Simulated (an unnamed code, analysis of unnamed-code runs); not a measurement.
# N3V (0) in a 128-atom cell of C (Fd-3m), part 2 of 2

How does the lattice of C (Fd-3m) respond to N3V at charge 0, and which states lie at the filling edge? The model is a cell of 128 host atoms with 1 site emptied and 3 N put on sites of the host.

unnamed code; plane-wave PAW DFT, PBEsol; relaxation and single points of a defect supercell.

So far: The starting structure; Geometry, PBEsol.

## 3. Single point

Level of this step: plane-wave PAW DFT, PBEsol; single point of a neutral defect supercell on the structure relaxed with PBEsol (unnamed code).

The relaxed structure is kept and the sampling changed to a 2×2×2 shifted mesh. This run also reports how far each state near the gap is spread, and the spin density at the nuclei.

The sampling is now a 2×2×2 shifted mesh.

The input, q0_M1.point/input.yaml:

```yaml
crystal:
  checkpoint: "../q0_M1.relax_smeared.run"
  host: checkpoint
basis:
  ecutwfc: 420
  xc_grid: 2
hamiltonian:
  xc: pbesol
kpoints:
  mp_grid: { grid: [2, 2, 2], shift: [0.5, 0.5, 0.5] }
magnetization:
  spin_polarized: true
  initial_magnetization: 1
  spin_locking: { lock_magnetization: hard }
scf:
  occupations: { method: fermi_dirac, width: 0.01 }
  max_iter: 80
output:
  forces: true
  eigenvalues: true
  charged_corrections:
    epsilon: 5.87
    static_epsilon: 5.87
    defect_position: [0.5, 0.5, 0.5]
  eigenstates: { localisation: true }
  populations: true
  efg: {}
  band_densities: [{ bands: [v1, v1] }, { bands: [c1, c1] }]
  write_density: true
  write_potential: true
  volumetric_format: npy
checkpoint:
  read: "../q0_M1.relax_smeared.run"
  write: "../q0_M1.point.run"
  compress: false
  write_wavefunctions: false
  write_every: 100000
```

Launch:

```bash
> dft run input.yaml --threads 4 --pin off --max-ram 14131MiB --backend cpu --events-out ev --progress --plain --runs-dir out
```

Numbers of over 12 decimals in the logs are rounded to 6 here.

Output:

```text
[...]
Warning: at least one further symmetry operation maps every atom of the structure, as the run holds it, onto an atom to within 1.31e-5 (fractional), and is not used: to satisfy it, and what else the atoms miss by up to 2.00e-5, twice [...]
crystal.checkpoint: the structure is that of <dir>, a `relax` run, at its step 5: its result, under pbesol at a charge of 0 e; 127 atoms read, 0 with a starting moment; crystal.structure_sha256 for this input is
[...]
Crystal: 127 atoms, lattice volume = 718.125 Å³
Basis set: ecut = 420 eV, 14163 PW (Γ), exchange–correlation on 144×144×144 points (8 copies of the dense FFT grid, shifted against one another)
Bands: 383, of which v1, the nominal top of the filled ones, is band 256 counted from 1 (255 counted from 0)
Symmetry: 1 space group operations
[...]
k-points: 4 of 8 (time reversal used)
[...]
Starting moments: Σ|m| = 1 μB on 127 of 127 sites; this step starts from the density that it was given
[...]
iter 1 solved again at ethr=1.08e-5 eV; its pass at ethr=3.10e-3 eV (dr2=5.52e-2 eV) is discarded
[...]
SCF iter   7: F=-31718.026332 eV  HF=-31718.026332 eV  |F-HF|=1.28e-9  |Δ(HF+E_count)|=   2.28e-8  Δρ=5.50e-7 (↑5.50e-7 ↓4.81e-7)  dr2=4.69e-9  dr2_m=1.91e-10  M=1.000 μB ∫|m|=1.123 μB  ethr=1.40e-11  ⟨swp⟩=7.5  Hψ=14445  notcnv=0
SCF 1 converged in 7 iterations: F = -31718.026332 eV  dr2 = 4.69e-9
[...]
SCF converged after 7 iterations
Stability checked in part: among states of this total moment the steps that led to this state did not find it unstable. No probe was made; neither looks for a lower state of another moment (fixed_total_moment; see scf.lower_state_search)
Magnetization: 1.0000 μB (256.0000 up, 255.0000 down)
Absolute magnetization: 1.1235 μB (∫|ρ↑−ρ↓|, with the PAW one-centre terms)
[...]
Per-site moments (μB) at R_I (Å): [(-5.705497619792416e-5, 0.634909), (0.00016445, 0.634732), (1.9524214953500032e-5, 0.634572), [... 124 left out ...]
Free energy (F): -31718.026332 eV
[...]
Internal energy: -31718.026332 eV  (E = F + TS)
E sigma→0 (E₀):  -31718.026332 eV
Fermi energy:    14.910966 (↑ 15.975866, ↓ 14.579446) eV
[...]
--- Forces (eV/Å), atoms counted from 1 ---
  atom   1  C      0.00123418     0.00120970     0.00084059
  atom   2  C      0.00348365     0.00289042     0.00188980
  [... 50 atoms left out ...]
  atom  53  C     -0.01942935    -0.02777981    -0.02980406
  atom  54  N     -0.21258475     0.22420593     0.22386424
  [... 22 atoms left out ...]
  atom  77  C     -0.02713566    -0.01745260    -0.02745231
  atom  78  N      0.22423392    -0.21409674     0.22364900
  [... 4 atoms left out ...]
  atom  83  C     -0.02746252    -0.02736708    -0.01609841
  atom  84  N      0.22409839     0.22208461    -0.21449998
  atom  85  C     -0.15453063    -0.15673042    -0.15564309
  atom  86  C      0.04104142     0.04102210    -0.01975764
  [... 5 atoms left out ...]
  atom  92  C      0.04084582    -0.01961062     0.04116947
  [... 23 atoms left out ...]
  atom 116  C     -0.02046480     0.04068252     0.04175762
  [... 11 atoms left out ...]
  max |Σ_I F_I| component: 4.08e-6 eV/Å
--- PAW observables at the nuclei: V_zz in 10²¹ V/m², potentials from the cell's mean, atoms counted from 1 ---
  [... 104 lines on atoms farther from the defect left out ...]
  atom  53  C  V_zz =    +1.675651   η = 0.0178   by run symmetry: allowed
            electrostatic potential = -418.271424 V   contact ρ = 859.144576 e/Å³   contact ρ_s (e/Å³): all electrons +0.014884, valence +0.018570
  atom  54  N  V_zz =   -13.125700   η = 0.0083   by run symmetry: allowed
[...]
atom  77  C  V_zz =    +1.676367   η = 0.0176   by run symmetry: allowed
[...]
atom  78  N  V_zz =   -13.126330   η = 0.0083   by run symmetry: allowed
[...]
atom  83  C  V_zz =    +1.676665   η = 0.0176   by run symmetry: allowed
[...]
atom  84  N  V_zz =   -13.125897   η = 0.0084   by run symmetry: allowed
[...]
atom  85  C  V_zz =    -0.423622   η = 0.0005   by run symmetry: allowed
[...]
atom  86  C  V_zz =    -0.705021   η = 0.5387   by run symmetry: allowed
[...]
atom  92  C  V_zz =    -0.705109   η = 0.5388   by run symmetry: allowed
[...]
atom 116  C  V_zz =    -0.704971   η = 0.5386   by run symmetry: allowed
[...]
--- Band table (eV; the first three rows and the last of 8) ---
[...]
[... further k-points left out ...]
--- Löwdin populations: 127 sites ---
  site symbol       q [e]    m [muB]
     0      C      3.9868    -0.0001
     1      C      3.9876     0.0003
  [... 50 atoms left out ...]
    52      C      3.8925     0.0029
    53      N      5.1838     0.0246
  [... 22 atoms left out ...]
    76      C      3.8925     0.0029
    77      N      5.1837     0.0246
  [... 4 atoms left out ...]
    82      C      3.8925     0.0029
    83      N      5.1838     0.0246
    84      C      4.0231     0.7364
    85      C      3.9816    -0.0234
  [... 5 atoms left out ...]
    91      C      3.9816    -0.0234
  [... 23 atoms left out ...]
   115      C      3.9816    -0.0234
  [... 11 atoms left out ...]
  spilling = 0.003489 (of n_electrons = 511.000000)
--- Band densities, each state counted as filled ---
  window                                       electrons  max residual (eV)  cut levels
  bands: [v1, v1]                    1.000000 + 1.000000             3.6e-4           0
  bands: [c1, c1]                    1.000000 + 1.000000             2.2e-4           0
```

Run time: 4.8 min. Hardware: 4 threads of Arm Neoverse V1, shared host; peak memory 5.5 GiB.

Under PBEsol at a 2×2×2 shifted mesh the largest force component on this structure is 0.22 eV/Å, so it isn't at rest in these settings.

States next to the filling edge at the first k-point, on the run's own zero (eigenstates.tsv). The participation number counts the atoms that a state is spread over, of 127; bands count from 0.

```csv
spin,band,energy (eV),occupation,participation,largest share on,share
down,249,11.943,1.00,106.1,C4,0.02
down,250,12.412,1.00,115.0,C85,0.01
down,251,12.730,1.00,59.5,N54,0.09
down,252,12.731,1.00,59.5,N84,0.08
down,253,13.635,1.00,12.0,N54,0.24
down,254,13.635,1.00,12.0,N78,0.24
down,255,15.517,0.00,3.7,C85,0.51
down,256,17.778,0.00,114.8,C77,0.01
down,257,17.844,0.00,119.0,C53,0.01
down,258,17.844,0.00,119.0,C83,0.01
down,259,17.893,0.00,120.7,C41,0.01
up,250,12.361,1.00,106.6,C85,0.03
up,251,12.713,1.00,56.5,N54,0.09
up,252,12.713,1.00,56.5,N84,0.09
up,253,13.598,1.00,12.7,N54,0.23
up,254,13.598,1.00,12.7,N78,0.23
up,255,14.206,1.00,4.4,C85,0.46
up,256,17.760,0.00,115.1,C77,0.01
up,257,17.839,0.00,119.3,C53,0.01
up,258,17.839,0.00,119.3,C83,0.01
up,259,17.888,0.00,120.7,C41,0.01
up,260,17.888,0.00,120.7,C11,0.01
```

Under PBEsol at the first k-point of a 2×2×2 shifted mesh, the highest filled state is spin up, spread over 4 of 127 atoms, and the lowest empty one, 1.31 eV above it, is spin down, spread over 4 of 127 atoms.

Valence electrons by atom (Löwdin), nearest atoms first, with the excess over far atoms of the same element, which can also hold differences between inequivalent host sites (the log counts sites from 0):

```
atom  distance from the centre (Å)  electrons  excess
 N78                          1.66      5.184       -
 N84                          1.66      5.184       -
 N54                          1.67      5.184       -
 C85                          1.68      4.023   0.036
 C77                          2.49      3.892  -0.095
 C83                          2.49      3.892  -0.095
 C53                          2.49      3.892  -0.095
C116                          2.49      3.982  -0.006
```

The largest moments in the atoms' spheres: C85 0.31, C93 0.03, C117 0.03, C87 0.03, N84 0.02, N54 0.02 μB.

Contact couplings A = (2/3) μ0 ge μB gN μN ρs / (2S h), for each element's most abundant magnetic isotope:

```
atom  isotope  distance from the centre (Å)  contact spin density (e/Å³)  A (MHz)
 C85      13C                          1.68                         1.08    180.0
C117      13C                          3.88                        0.211     35.2
 C87      13C                          3.88                        0.211     35.2
 C93      13C                          3.88                        0.211     35.2
C116      13C                          2.49                      -0.0972    -16.2
 C86      13C                          2.50                      -0.0972    -16.2
 C92      13C                          2.50                      -0.0972    -16.2
 N84      14N                          1.66                        0.164      7.9
 N54      14N                          1.67                        0.164      7.9
 N78      14N                          1.66                        0.164      7.9
```

Spin density in the ac plane at fractional y = 0.500, through the centre, with atoms of C within 0.45 Å of it.

Ten even steps from '0' (-0.02 e/Å³) to '9' (0.30 e/Å³), each cell a mean:
```
0000000000000000000000000000
0000000000000000000000000000
0000000000000000000000000000
0000000000000011100000000000
0000000000000011100000000000
0000000000000000000000000000
0000000000000000000000000000
0000000000000000010000000000
0000000000000122111000000000
0000000000000148611000110000
0000000000100126951000111000
0000000000000012441000111000
0000000000000000111000000000
0000000000000000000000000000
0000000000000000000000000000
0000000000000000100000000000
0000000000000000000000000000
0000000000000000000000000000
0000000000000000000000000000
0000000000000000000000000000
0000000000000000000000000000
0000000000000000000000000000
0000000000000000000000000000
0000000000000000000000000000
```
Columns run along a (10.1 Å), rows up along c (10.1 Å). Atoms in or near the plane, at fractional coordinates: C at (0.00, 0.00), C at (0.00, 0.25), C at (0.00, 0.50), C at (0.00, 0.75), C at (0.25, 0.00), C at (0.25, 0.25), C at (0.25, 0.50), C at (0.25, 0.75), C at (0.50, 0.00), C at (0.50, 0.25), C at (0.50, 0.75), C at (0.75, 0.00), C at (0.75, 0.25), C at (0.75, 0.50) and more.

Valence density in the ac plane at fractional y = 0.500, through the centre, with atoms of C within 0.45 Å of it. It is the smooth field of the valence electrons, not physical close to the nuclei.

Ten even steps from '0' (0.1 e/Å³) to '9' (1.8 e/Å³), each cell a mean:
```
9841136984113698411369841136
6741002674100267410026741002
3652101355210136521013652101
4565322356532345653334565333
7666676766666776666777666677
9853479985347998434799853479
9841136974113698411369841136
6741003673100268510026741002
3652101475200025531013652101
4565333578510013554333565333
7766677777520001356777666677
9853479974210000124799843479
9841126984100000001369841136
6741002574100000000026741002
3652101355210013310013652101
4565322356532236853223565322
7666677766567767876677665677
9853479984336998545799743479
9841126984112698421369831136
6741002674100257410026741002
3652101355210135521013652101
4565323456532345653234565323
7666677766667777666777666677
9853479985347998534799853479
```
Columns run along a (10.1 Å), rows up along c (10.1 Å). Atoms in or near the plane, at fractional coordinates: C at (0.00, 0.00), C at (0.00, 0.25), C at (0.00, 0.50), C at (0.00, 0.75), C at (0.25, 0.00), C at (0.25, 0.25), C at (0.25, 0.50), C at (0.25, 0.75), C at (0.50, 0.00), C at (0.50, 0.25), C at (0.50, 0.75), C at (0.75, 0.00), C at (0.75, 0.25), C at (0.75, 0.50) and more.

Electrostatic potential energy in the ac plane at fractional y = 0.500, through the centre, with atoms of C within 0.45 Å of it. With pseudopotentials it is smooth inside the atoms' cores, unlike the true potential.

Ten even steps from '0' (-57 eV) to '9' (18 eV), each cell a mean:
```
1279984127998412799841279984
7689998768999876899987689998
8778999877899987789998778999
8657888865788886578888657888
5766864576686457667645766763
0488850048885004888500488860
0379983027998412799841279984
7689998668999876899987689998
8778999878999998789998778999
8657888866899998668888657888
5766863467899999877645766763
0478860048999999998500488860
1379984137999999999841379984
7689998778999999999987689998
8778999877899999999998778999
8657888865688887689888657888
5766763576686357667645766763
0488860048886103788500488850
1379984127998412799841379984
6689998768999876899986689998
8778999877899987789998778999
8657888865788886578888657888
5766764576686457667645766763
0488860048885004888500488850
```
Columns run along a (10.1 Å; values clipped at the 3rd and 97th percentile), rows up along c (10.1 Å). Atoms in or near the plane, at fractional coordinates: C at (0.00, 0.00), C at (0.00, 0.25), C at (0.00, 0.50), C at (0.00, 0.75), C at (0.25, 0.00), C at (0.25, 0.25), C at (0.25, 0.50), C at (0.25, 0.75), C at (0.50, 0.00), C at (0.50, 0.25), C at (0.50, 0.75), C at (0.75, 0.00), C at (0.75, 0.25), C at (0.75, 0.50) and more.

## 4. Results

```json
{
  "charge": "0",
  "total moment": "1.00 μB, locked in the input",
  "energy gained in the first finished relaxation of this state as set up": "8.81 eV, from the randomly displaced start",
  "largest displacement from the ideal sites": "0.14 Å",
  "atoms nearest to the centre": "N 1.66, N 1.66, N 1.67, C 1.68, C 2.49, C 2.49, C 2.49, C 2.49, C 2.50, C 2.50, C 2.51, C 2.51, C 2.51, C 2.51 Å",
  "highest filled state at the first k-point": "spin up, spread over 4 of 127 atoms",
  "lowest empty state at the first k-point": "1.31 eV above it, spin down, spread over 4 of 127 atoms"
}
```

In words: At charge 0 the cell relaxes by 8.81 eV from its start (a figure that depends in part on that start) in its first finished relaxation; after the last one (PBEsol) atoms stand up to 0.14 Å from the ideal sites; at the first k-point the highest filled state is spread over 4 of 127 atoms and the lowest empty one lies 1.31 eV above it. place-levels (PBEsol) holds charge 0 at 1 μB. The energy fell by 8.809 eV from the randomly displaced start; against the sites as typed, C85 ends farthest off, by 0.14 Å. Keep in mind: PBEsol makes the gap too small and tends to spread out bound carriers; force components of up to 0.22 eV/Å remain in a run at the final settings.

[Logs are printed without paths, hosts, clocks, repeated set-up lines and the standing remarks that a program may print on its own settings, such as how far it seeks lower states.]

[Hosts, paths, dates, database ids (printed as entryN), source tags and the programs' standing remarks are cut or masked in the printed files.]

[A defect's name tells the site on which it was built; relaxed atoms can leave that site.]

[For some hosts the program warned that the k-mesh of the response run may be too coarse for force constants and the static dielectric constant; such warnings are not shown here.]
